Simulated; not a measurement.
## From LDA to G0W0: BaTiO3 (Pm-3m)

Aim: the quasiparticle gap of BaTiO3 (Pm-3m), starting from LDA.

Method: LDA, then G0W0 on it, plane waves, PAW.

**Experimental background.**

- Gap 3.28 eV: optical gap from first-derivative diffuse reflectance spectrum; UV-vis diffuse reflectance; powder (commercial cubic reference powder, crystallite size 31.8 nm) (“Influence of Rapid Heat Treatment on the Photocatalytic Activity and Stability of Barium Titanates Against a Broad Range of Pollutants”, 2024, pmc:11596716).

- Gap 3.2 eV: optical gap from first-derivative diffuse reflectance spectrum; UV-vis diffuse reflectance; powder (“Influence of Rapid Heat Treatment on the Photocatalytic Activity and Stability of Barium Titanates Against a Broad Range of Pollutants”, 2024, pmc:11596716).

## (1) Set-up

It takes space group Pm-3m (No. 221, cubic). The conventional cell has a = 4.006 Å, b = 4.006 Å, c = 4.006 Å, α = 90.00°, β = 90.00°, γ = 90.00°. Ba has 12 O at 2.83 Å nearest. Nearest to Ti lie 6 O at 2.00 Å. O has 2 Ti at 2.00 Å and 4 Ba at 2.83 Å nearest. Farther neighbours and most contacts between anions are not listed.

The cell and positions come from the Crystallography Open Database and are kept as given unless a step says otherwise. Spin-orbit coupling is left out unless a step names it. The default PAW set here is soft_2. Its files were made with PBE.

## (2) Bands along the symmetry lines

Levels along a band path and on the mesh show where this functional puts the band edges.

This step: DFT, LDA, plane waves, PAW.

Contents of input.yaml:

```yaml
crystal:
  lattice:
    - [4.006, 0.0, 0.0]
    - [0.0, 4.006, 0.0]
    - [0.0, 0.0, 4.006]
  atoms:
    - { symbol: Ba, position: [0.5, 0.5, 0.5] }
    - { symbol: Ti, position: [0.0, 0.0, 0.0] }
    - { symbol: O, position: [0.5, 0.0, 0.0] }
    - { symbol: O, position: [0.0, 0.5, 0.0] }
    - { symbol: O, position: [0.0, 0.0, 0.5] }
kpoints:
  mp_grid: { grid: [6, 6, 6] }
  band_path:
    path:
      - [[0.0, 0.0, 0.0], [0.0, 0.5, 0.0], [0.5, 0.5, 0.0], [0.0, 0.0, 0.0], [0.5, 0.5, 0.5], [0.0, 0.5, 0.0]]
      - [[0.5, 0.5, 0.5], [0.5, 0.5, 0.0]]
    npoints: 10
hamiltonian:
  xc: lda
scf:
  occupations: { method: fermi_dirac, width: 0.02 }
  n_extra_bands: 5
output:
  eigenvalues: true
  write_density: true
  write_potential: true
  elf: true
  volumetric_format: npy
```

Started as:

```
dft run input.yaml --threads 3 --pin off --max-ram 92160MiB --backend cuda --events-out ev --progress --plain --runs-dir out --devices 1 --max-vram 13GiB  # rebuilt from the run's record
```

Numbers of over 12 decimals in the logs are rounded to 6 here.

The log of the run:

```text
scf.n_extra_bands = 5 over 20 filled bands (N_el = 40.0): the run solves 25 bands
GPUs: using 1 of 1 available (devices: 1).
Engine: dft, x86_64-unknown-linux-gnu
Pseudopotentials: kind: paw
Pseudopotential: Ba, paw, valence charge 10, recommended cutoff 420 eV (normal), Ba.paw
Pseudopotential: Ti, paw, valence charge 12, recommended cutoff 420 eV (normal), Ti.paw
Pseudopotential: O, paw, valence charge 6, recommended cutoff 420 eV (normal), O.paw
Functional definition: SPW92
  exchange = slater_x
  correlation = pw_c
device memory: the entry about to start is reckoned to put 0.9 GiB on a device that reports 16.5 GiB free (of which the cap on the GPU budget leaves the run 13.0 GiB)
GPU FFT provider: cuFFT
GPU libraries: cuBLAS 13.8.2, cuFFT 12.4.0, cuSOLVER 12.3.4
Crystal: 5 atoms, lattice volume = 64.288 Å³
Basis set: ecut = 420 eV, 1237 PW (Γ)
Bands: 25, of which v1, the nominal top of the filled ones, is band 20 counted from 1 (19 counted from 0)
Symmetry: 48 space group operations
Space group: Pm-3m (ITA 221), of the structure as read, at distance tolerance 4.0e-5 Å
k-points: 20 of 216
Non-local potential: Ba, projectors of the file, l = 0: 3, l = 1: 2, l = 2: 2, l = 3: 2
Non-local potential: Ti, projectors of the file, l = 0: 3, l = 1: 2, l = 2: 3, l = 3: 1
Non-local potential: O, projectors of the file, l = 0: 2, l = 1: 2, l = 2: 1
PAW form: soft (Blöchl's): semilocal exchange-correlation on the pseudo side does not see the compensation charge
PAW frozen core: Ba, regenerated for the run's functional, and the local potential with it (the file was generated under x = pbe(κ = 0.804, μ = 0.219515), c = pbe(β = 0.066725))
PAW frozen core: Ti, regenerated for the run's functional, and the local potential with it (the file was generated under x = pbe(κ = 0.804, μ = 0.219515), c = pbe(β = 0.066725))
PAW frozen core: O, regenerated for the run's functional, and the local potential with it (the file was generated under x = pbe(κ = 0.804, μ = 0.219515), c = pbe(β = 0.066725))
PAW one-centre angular grid: Ba, 194 points (default); XC on 64 Gauss nodes
PAW one-centre angular grid: Ti, 590 points (default); XC on 64 Gauss nodes
PAW one-centre angular grid: O, 110 points (default); XC on 64 Gauss nodes
Initial density: superposition of atomic densities (neutral atoms: chi_scale 0, normalization atom), corrected by the library's trained network
Initial wavefunctions: pseudopotential atomic-orbital guess
GPU buffer pool allocated for 19683 grid points (all kernels)
GPU transforms: local potential and band sums: pruned to the plane-wave sphere, on 27×27×27
Functional: x = slater, c = lda
SCF iter   1: F=—  HF=-9904.437767 eV  |F-HF|=—  |Δ(HF+E_count)|=         —  Δρ=1.92e-2  dr2=2.32e-1  ethr=1.77e-3  ⟨swp⟩=6.5  Hψ=2521  notcnv=0
preconditioner: auto → Resta (q_TF=auto, 2.521 Å⁻¹)  ε∞=6.1  [insulator: Δε(μ)=1.464 eV  Ē_g=11.648 eV  σ=0.020 eV  W_gap=1.00  n_scr=18 (ndim 8)  ℏωp=26.2 eV  f_vac=0.000  D(μ)=0.00/eV (n_scr^D=0)  ε∞_Penn≈6.1]
SCF iter   2: F=—  HF=-9904.396558 eV  |F-HF|=—  |Δ(HF+E_count)|=   4.12e-2  Δρ=6.03e-3  dr2=2.93e-2  ethr=5.81e-4  ⟨swp⟩=2.6  Hψ=944  notcnv=0  defer=19
SCF iter   3: F=—  HF=-9904.392334 eV  |F-HF|=—  |Δ(HF+E_count)|=   4.22e-3  Δρ=2.15e-3  dr2=3.91e-3  ethr=7.32e-5  ⟨swp⟩=2.0  Hψ=697  notcnv=0  defer=20
SCF iter   4: F=—  HF=-9904.391631 eV  |F-HF|=—  |Δ(HF+E_count)|=   7.03e-4  Δρ=1.81e-4  dr2=3.05e-5  ethr=9.78e-6  ⟨swp⟩=2.0  Hψ=845  notcnv=0  defer=20
SCF iter   5: F=—  HF=-9904.391602 eV  |F-HF|=—  |Δ(HF+E_count)|=   2.87e-5  Δρ=2.88e-5  dr2=5.99e-7  ethr=7.63e-8  ⟨swp⟩=2.4  Hψ=842  notcnv=0  defer=20
SCF iter   6: F=-9904.391602 eV  HF=-9904.391602 eV  |F-HF|=6.48e-9  |Δ(HF+E_count)|=   1.70e-7  Δρ=5.83e-6  dr2=1.94e-8  ethr=2.50e-10  ⟨swp⟩=7.8  Hψ=1990  notcnv=0
SCF 1 converged in 6 iterations: F = -9904.391602 eV  dr2 = 1.94e-8
  greatest PAW one-centre occupation: 0.999 electrons in one spin orbital (limit 2), on the Ti atom at site 1 (counted from 0), in its partial waves of l = 0
device memory: the entry about to start is reckoned to put 1.5 GiB on a device that reports 22.9 GiB free (of which the cap on the GPU budget leaves the run 13.0 GiB)
NSCF: frozen V_eff on 62 k-points, pencils in batches of 32, up to order 112
SCF converged after 6 iterations
Free energy (F): -9904.391602 eV
Harris-Foulkes:  -9904.391602 eV  (|F-HF|=6.48e-9)
Internal energy: -9904.391602 eV  (E = F + TS)
E sigma→0 (E₀):  -9904.391602 eV
Fermi energy:    10.749567 eV
--- Per-component energies (eV) ---
  E_band       = -151.744619
  E_kinetic    = 963.994941
  E_local      = -2100.745996  (includes V_loc(G=0)·N_el)
  E_nonlocal   = 215.831827
  E_hartree    = 813.098191
  E_xc         = -484.655606
  E_vxc        = -541.855633  (∫ρ·V_xc dr)
  E_paw        = -6494.415406  (= ΣΔE_a)
  E_vpaw       = -315.173319  (= ΣTr[D̂ρ^β])
  E_aug_tail   = 0.007420  (compensation charges beyond the density's cutoff)
  E_ewald      = -2818.406203
  E_core_change = 0.899230  (= ΣΔE_core)
  E_smearing   = -0.000000  (= −TS)
  E_closure    = -0.000000  (closes the sum)
  Σ components = -9904.391602   (vs F -9904.391602, Δ=0.00e0)
--- Band table (eV; the first three rows and the last of 20) ---
  k-point 0: bands = [... 16 lower, 8.7613, 9.7796, 9.7796, 9.7796, 11.6035, 11.6035, 11.6035, 13.8726, ... 1 higher]
  k-point 1: bands = [... 16 lower, 8.5381, 9.1479, 9.5913, 9.5913, 11.6353, 12.1331, 12.1331, 13.8745, ... 1 higher]
  k-point 2: bands = [... 16 lower, 8.1531, 8.2859, 9.3197, 9.3197, 11.7010, 12.9871, 12.9871, 13.8772, ... 1 higher]
  k-point 19: bands = [... 16 lower, 7.5353, 9.8842, 9.8842, 9.8842, 14.0573, 14.0573, 14.0573, 16.6549, ... 1 higher]
```

Elapsed: 3.5 s, on 1 × NVIDIA H100 80GB HBM3 (shared by 6 runs) with 3 threads of AMD EPYC 7R13 (Zen 3), shared host; peak memory 0.92 GiB; 3.4 s of CPU time.

In the SCF lines HF is the Harris–Foulkes energy and dr2 the Hartree energy of the density residual, in eV; the loop may stop once dr2 is under the threshold and the program's other checks hold. Hψ counts applications of the Hamiltonian.

This step gave:

| Property | Result |
| --- | --- |
| filled bands | 20 |
| gap | 1.719 eV |
| valence top at | R |
| conduction bottom at | Γ |
| least direct gap | 1.824 eV |

Over mesh and path the gap is 1.719 eV, from k = (0.500, 0.500, 0.500) to k = Γ. The least direct gap found is 1.824 eV, at k = Γ.

The electronic bands at the labelled points (eV, zero at the top of the highest nominally filled band):

| point | band 17 | band 18 | band 19 | band 20 | band 21 | band 22 | band 23 | band 24 |
| --- | --- | --- | --- | --- | --- | --- | --- | --- |
| Γ | -1.12 | -0.10 | -0.10 | -0.10 | 1.72 | 1.72 | 1.72 | 3.99 |
| halfway | -1.55 | -1.21 | -0.44 | -0.44 | 1.78 | 2.70 | 2.70 | 3.99 |
| X | -1.83 | -1.83 | -0.68 | -0.68 | 1.85 | 3.49 | 3.49 | 3.99 |
| halfway | -1.36 | -1.28 | -1.08 | -0.48 | 2.75 | 3.50 | 3.61 | 4.65 |
| M | -1.71 | -0.83 | -0.83 | -0.05 | 3.51 | 3.51 | 3.92 | 4.83 |
| halfway | -1.48 | -1.01 | -0.93 | -0.45 | 2.65 | 2.79 | 3.04 | 4.55 |
| Γ | -1.12 | -0.10 | -0.10 | -0.10 | 1.72 | 1.72 | 1.72 | 3.99 |
| halfway | -2.33 | -0.69 | -0.69 | -0.59 | 3.15 | 3.16 | 3.16 | 5.96 |
| R | -2.35 | 0.00 | 0.00 | 0.00 | 4.17 | 4.17 | 4.17 | 6.77 |
| halfway | -2.15 | -0.89 | -0.58 | -0.49 | 3.26 | 3.70 | 3.72 | 5.91 |
| X | -1.83 | -1.83 | -0.68 | -0.68 | 1.85 | 3.49 | 3.49 | 3.99 |
| jump to R | -2.35 | 0.00 | 0.00 | 0.00 | 4.17 | 4.17 | 4.17 | 6.77 |
| halfway | -2.45 | -0.51 | -0.51 | -0.02 | 3.81 | 3.81 | 4.04 | 6.24 |
| M | -1.71 | -0.83 | -0.83 | -0.05 | 3.51 | 3.51 | 3.92 | 4.83 |

Valence density in the ac plane at fractional y = 0.000, with atoms of Ti and O within 0.2 Å of it. It is the smooth field of the valence electrons, not physical close to the nuclei.

Ten even steps from '_' (0.0 e/Å³) to '@' (9.7 e/Å³), each cell a mean:
```
%%**::____::++**--..____==##
++--..____..::::..______..==
..__________________________
____________________________
::..______________________..
==--..__________________..--
##++..__________________::**
**==..__________________::++
::..____________________..::
____________________________
____________________________
--::________......______..::
%%**::____..==++--..____--**
@@%%--____::**##==::__..++%%
```
Columns run along a (4.0 Å), rows up along c (4.0 Å). Atoms in or near the plane, at fractional coordinates: Ti at (0.00, 0.00), O at (0.50, 0.00), O at (0.00, 0.50).

ELF in the ac plane at fractional y = 0.000, with atoms of Ti and O within 0.2 Å of it. It is the smooth field of the valence electrons, not physical close to the nuclei.

Values, 14 rows by 14 columns, each cell a mean:
```
0.26 0.51 0.52 0.21 0.57 0.80 0.65 0.54 0.74 0.79 0.36 0.27 0.61 0.43
0.62 0.60 0.33 0.13 0.50 0.77 0.81 0.79 0.81 0.74 0.30 0.15 0.47 0.61
0.32 0.24 0.10 0.08 0.28 0.55 0.72 0.74 0.67 0.49 0.16 0.08 0.15 0.27
0.38 0.35 0.25 0.14 0.11 0.23 0.41 0.45 0.35 0.19 0.10 0.16 0.30 0.36
0.80 0.79 0.67 0.40 0.11 0.06 0.08 0.09 0.06 0.06 0.19 0.49 0.74 0.79
0.67 0.77 0.79 0.60 0.19 0.05 0.03 0.03 0.03 0.06 0.35 0.67 0.81 0.74
0.33 0.64 0.81 0.69 0.28 0.06 0.02 0.01 0.03 0.09 0.45 0.74 0.79 0.54
0.51 0.71 0.81 0.66 0.24 0.06 0.02 0.02 0.03 0.08 0.41 0.72 0.81 0.65
0.80 0.80 0.72 0.47 0.12 0.05 0.06 0.06 0.05 0.06 0.23 0.55 0.77 0.80
0.59 0.56 0.42 0.22 0.09 0.12 0.24 0.28 0.19 0.11 0.11 0.28 0.50 0.57
0.24 0.19 0.10 0.08 0.22 0.47 0.66 0.69 0.60 0.40 0.14 0.08 0.13 0.21
0.58 0.49 0.21 0.10 0.42 0.72 0.81 0.81 0.79 0.67 0.25 0.10 0.33 0.52
0.39 0.57 0.49 0.19 0.56 0.80 0.71 0.64 0.77 0.79 0.35 0.24 0.60 0.51
0.06 0.39 0.58 0.24 0.59 0.80 0.51 0.33 0.67 0.80 0.38 0.32 0.62 0.26
```
Columns run along a (4.0 Å), rows up along c (4.0 Å). Atoms in or near the plane, at fractional coordinates: Ti at (0.00, 0.00), O at (0.50, 0.00), O at (0.00, 0.50).

## (3) G0W0 on the 4×4×4 mesh

G0W0 replaces the xc potential by a self-energy built once from the orbitals of the start. Levels are corrected in the window of bands that the input names, at points of the mesh.

This step: G0W0 on LDA, plane waves, PAW.

input.yaml, the sections that differ from step 2:

```yaml
kpoints:
  mp_grid: { grid: [4, 4, 4] }
scf:
  occupations: { method: fixed }
gw:
  n_empty_bands: 509
  ecut_chi: 230.0
  qp_bands: [v2, c2]
  qp_kpoints: band_edges
  screening: { model: contour_deformation }
# crystal, hamiltonian: as in step 2
# output: removed
```

The log of the run:

```text
GPUs: using 1 of 1 available (devices: 1).
[...]
GPU FFT provider: cuFFT
GPU libraries: cuBLAS 13.8.2, cuFFT 12.4.0, cuSOLVER 12.3.4
Crystal: 5 atoms, lattice volume = 64.288 Å³
Basis set: ecut = 420 eV, 1237 PW (Γ)
Bands: 25, of which v1, the nominal top of the filled ones, is band 20 counted from 1 (19 counted from 0)
Symmetry: 48 space group operations
[...]
k-points: 10 of 64
[...]
GPU buffer pool allocated for 19683 grid points (all kernels)
[...]
SCF iter   1: F=—  HF=-9904.418014 eV  |F-HF|=—  |Δ(HF+E_count)|=         —  Δρ=1.83e-2  dr2=2.09e-1  ethr=1.77e-3  ⟨swp⟩=4.3  Hψ=1065  notcnv=0  defer=12
[...]
SCF iter   8: F=-9904.374895 eV  HF=-9904.374895 eV  |F-HF|=6.91e-11  |Δ(HF+E_count)|=   3.26e-8  Δρ=1.08e-6  dr2=8.08e-10  ethr=2.50e-10  ⟨swp⟩=7.8  Hψ=1005  notcnv=0
SCF 1 converged in 8 iterations: F = -9904.374895 eV  dr2 = 8.08e-10
[...]
NSCF: frozen V_eff on 10 k-points, pencils in batches of 32, up to order 100
the band table was solved once the SCF had ended and its energy, with any forces and stress, was formed, with the checks that follow a solve (1072 applications of the Hamiltonian). They found nothing against the state; the energy, forces and stress were not computed again (output.eigenvalues in the input reference)
[...]
NSCF: frozen V_eff on 10 k-points
G₀W₀ screening: q 1/10
[... further progress lines ...]
SCF converged after 8 iterations
Free energy (F): -9904.374895 eV
[...]
Internal energy: -9904.374895 eV  (E = F + TS)
E sigma→0 (E₀):  -9904.374895 eV
Fermi energy:    9.888463 eV
[...]
--- Band table (eV; the first three rows and the last of 10) ---
  k-point 0: bands = [... 16 lower, 8.7651, 9.7838, 9.7838, 9.7838, 11.5904, 11.5904, 11.5904, 13.8566, ... 1 higher]
  k-point 1: bands = [... 16 lower, 8.3403, 8.6779, 9.4496, 9.4496, 11.6545, 12.5688, 12.5688, 13.8600, ... 1 higher]
  k-point 2: bands = [... 16 lower, 8.0498, 8.0498, 9.2093, 9.2093, 11.7211, 13.3598, 13.3598, 13.8625, ... 1 higher]
  k-point 9: bands = [... 16 lower, 7.5356, 9.8885, 9.8885, 9.8885, 14.0448, 14.0448, 14.0448, 16.6560, ... 1 higher]
--- G₀W₀: contour deformation, 7 samples at zero and on the imaginary axis and 1 off it, 64 q-points, 509 empty bands' worth ---
  eigenvalues of the whole cell's RPA ε∞ on this k-mesh (on a slab, of 1 + 4πα/V) = 7.2563, 7.2563, 7.2563; static W/v taken at q = 0 is 0.137811
  bands read: the sum over 529 bands ends inside a degenerate multiplet in 3 slots, whose members it reads at an even weight; the widest, k=9: bands 529 to 531 (counted from 1) at 1/3 each
  gw.qp_kpoints: band_edges: 9 of 10 stored k-points solved, in 1 pass; an edge of the gap read off the rows below is read off those points alone
    valence top: of the k-points left out ik 6 came nearest to being solved in a further pass, in band 20 (counted from 1, as in the quasiparticle table): it holds the edge there only if its correction is more favourable than any solved in that band by at least 0.594 eV; those differ by 0.049 eV
    conduction bottom: of the k-points left out ik 6 came nearest to being solved in a further pass, in band 21 (counted from 1, as in the quasiparticle table): it holds the edge there only if its correction is more favourable than any solved in that band by at least 1.330 eV; those differ by 0.128 eV
    ik  band        ε_KS         Σx   Σc(E_QP)       V_xc       Z   E_QP_lin       E_QP  E_QP is
     0    19      9.7838   -25.9645     4.1452   -21.4124  0.7124     9.3731     9.3770  root
     0    20      9.7838   -25.9645     4.1452   -21.4124  0.7124     9.3731     9.3770  root
     0    21     11.5904   -12.5945    -6.8045   -20.5915  0.7243    12.8209    12.7829  root
     0    22     11.5904   -12.5945    -6.8045   -20.5915  0.7243    12.8209    12.7829  root
     1    19      9.4496   -25.6233     4.1060   -21.1177  0.7099     9.0460     9.0500  root
     1    20      9.4496   -25.6233     4.1060   -21.1177  0.7099     9.0460     9.0500  root
     1    21     11.6545   -12.7212    -6.9027   -20.8320  0.7215    12.9025    12.8625  root
     1    22     12.5688   -14.1721    -6.7686   -22.0623  0.6999    13.7298    13.6905  root
     2    19      9.2093   -25.6876     4.3042   -20.9501  0.7078     8.7711     8.7760  root
     2    20      9.2093   -25.6876     4.3042   -20.9501  0.7078     8.7711     8.7760  root
     2    21     11.7211   -12.8611    -7.0086   -21.0940  0.7185    12.9877    12.9454  root
     2    22     13.3598   -14.8066    -7.3875   -23.3079  0.6741    14.5248    14.4736  root
     3    19      8.9587   -24.9841     3.8599   -20.7594  0.7082     8.5905     8.5940  root
     3    20      9.4383   -25.3824     4.3152   -20.6648  0.7010     9.0315     9.0359  root
     3    21     12.5232   -13.9769    -6.8726   -21.9891  0.7013    13.7034    13.6627  root
     3    22     12.6637   -14.3258    -6.8909   -22.3464  0.6955    13.8347    13.7933  root
     4    19      8.8054   -24.8076     4.4010   -19.9987  0.6925     8.3922     8.3976  root
     4    20      9.4110   -25.1126     4.4032   -20.3098  0.6976     9.0069     9.0114  root
     4    21     12.6218   -14.1612    -6.9811   -22.2883  0.6968    13.8105    13.7679  root
     4    22     13.3688   -14.7710    -7.4529   -23.3420  0.6734    14.5386    14.4870  root
     5    19      9.0546   -25.1240     4.4068   -20.2760  0.6978     8.6075     8.6134  root
     5    20      9.8398   -25.6295     4.4805   -20.7508  0.7005     9.4376     9.4416  root
     5    21     13.3793   -14.7582    -7.5021   -23.3812  0.6729    14.5525    14.5000  root
     5    22     13.3793   -14.7582    -7.5021   -23.3812  0.6729    14.5525    14.5000  root
     7    19      9.3126   -25.0221     4.4744   -20.1333  0.6966     8.8931     8.8981  root
     7    20      9.3936   -24.9430     4.4317   -20.1232  0.6962     9.0013     9.0055  root
     7    21     13.1339   -14.3844    -7.2987   -22.8101  0.6835    14.3098    14.2610  root
     7    22     13.5734   -14.2276    -7.7528   -23.1006  0.6709    14.7497    14.6936  root
     8    19      9.3798   -25.1408     4.4757   -20.2550  0.6973     8.9649     8.9697  root
     8    20      9.8643   -25.6911     4.4794   -20.8198  0.7007     9.4685     9.4724  root
     8    21     13.6844   -14.7075    -7.7584   -23.5736  0.6646    14.8480    14.7921  root
     8    22     13.6844   -14.7075    -7.7584   -23.5736  0.6646    14.8480    14.7921  root
     9    19      9.8885   -25.7560     4.4786   -20.8926  0.7008     9.5000     9.5038  root
     9    20      9.8885   -25.7560     4.4786   -20.8926  0.7008     9.5000     9.5038  root
     9    21     14.0448   -14.7009    -8.1839   -23.9814  0.6487    15.1985    15.1414  root
     9    22     14.0448   -14.7009    -8.1839   -23.9814  0.6487    15.1985    15.1414  root
```

The job ended after 13 s (1 × NVIDIA H100 80GB HBM3 (shared by 6 runs) with 3 threads; peak memory 1.6 GiB; 21 s of CPU time).

Numbers from this step:

```yaml
bands_summed: 529
rpa_eps_infinity_on_this_mesh_eigenvalues: 7.256, 7.256, 7.256
plane_waves_in_the_screening_matrix: 485
q_points_in_the_mesh: 64
g0w0_gap_over_the_corrected_points: 3.279 eV
k_of_the_valence_top: -0.5, -0.5, -0.5
k_of_the_conduction_bottom: 0, 0, 0
starting_gap_on_the_mesh: 1.702 eV
z_at_the_valence_top: 0.7008
z_at_the_conduction_bottom: 0.7243
least_direct_g0w0_gap_over_the_corrected_points: 3.406 eV
```

Over 9 of 10 irreducible mesh points the G0W0 gap is 3.279 eV, from k = (-0.500, -0.500, -0.500) to k = Γ. The LDA gap of this run on the mesh is 1.702 eV. The two states that bound the G0W0 gap lie that far apart at the start, so the correction of the gap is 3.279 − 1.702 = +1.577 eV. The start of this run differs from the step before in mesh (6×6×6 and 4×4×4).

Labels follow the order of the start: v1 is the top filled band, c1 the lowest empty one; levels that stay degenerate share a row, the window can cut a multiplet, doubted levels are not marked in this list, bands outside the window were not corrected, and the list may be a part of the corrected levels. Levels before and after the correction, in eV, zero at the valence-band top of each column:

|  | conduction bottom | valence top |
| --- | --- | --- |
| Kohn-Sham | 1.70 | 0.00 |
| G0W0 | 3.28 | 0.00 |

|  | level | occupation | energy (eV) |
| --- | --- | --- | --- |
| Kohn-Sham | Γ v2-v1 | 2 | -0.105 |
| Kohn-Sham | Γ c1-c2 | 0 | 1.702 |
| Kohn-Sham | (-0.5 -0.5 -0.5) v2-v1 | 2 | 0.000 |
| Kohn-Sham | (-0.5 -0.5 -0.5) c1-c2 | 0 | 4.156 |
| G0W0 | Γ v2-v1 | 2 | -0.127 |
| G0W0 | Γ c1-c2 | 0 | 3.279 |
| G0W0 | (-0.5 -0.5 -0.5) v2-v1 | 2 | 0.000 |
| G0W0 | (-0.5 -0.5 -0.5) c1-c2 | 0 | 5.638 |

The parts of the quasiparticle energy for the two states that bound the G0W0 gap, in eV on the run's own scale (QP = start + Σx + Σc − Vxc, with Σc at the quasiparticle energy):

| edge | k | band | start | Σx | Σc | Vxc | Z | QP |
| --- | --- | --- | --- | --- | --- | --- | --- | --- |
| valence top | (-0.500, -0.500, -0.500) | 19 | 9.889 | −25.756 | 4.479 | −20.893 | 0.701 | 9.504 |
| conduction bottom | Γ | 21 | 11.590 | −12.595 | −6.804 | −20.591 | 0.724 | 12.783 |

(Part 1 of 2 ends here.)

[Paths, hosts, dates, memory and timing lines, banners, echoed tables and standing remarks are left out of the program output.]

[Logs are printed without paths, hosts, clocks, repeated set-up lines and the standing remarks that a program may print on its own settings, such as how far it seeks lower states.]

[Runs of the session that timed out or met a known fault of the program may be left out.]

[Cells called generated may have been cut or substituted from an entry of the Crystallography Open Database or the Materials Project.]

[Hosts, paths, dates, database ids (printed as entryN), source tags and the programs' standing remarks are cut or masked in the printed files.]

[Where an RPA ε∞ is given, it is that of the G0W0 mesh and is not shown converged in it. Names of k-points follow the symmetry that the program found, which can be lower than the space group named. Band edges on a path are those of the sampled points; other points can move an edge, and change direct to indirect where valleys lie close.]

[Hybrid gaps are those of their k-mesh and are not shown converged in it.]
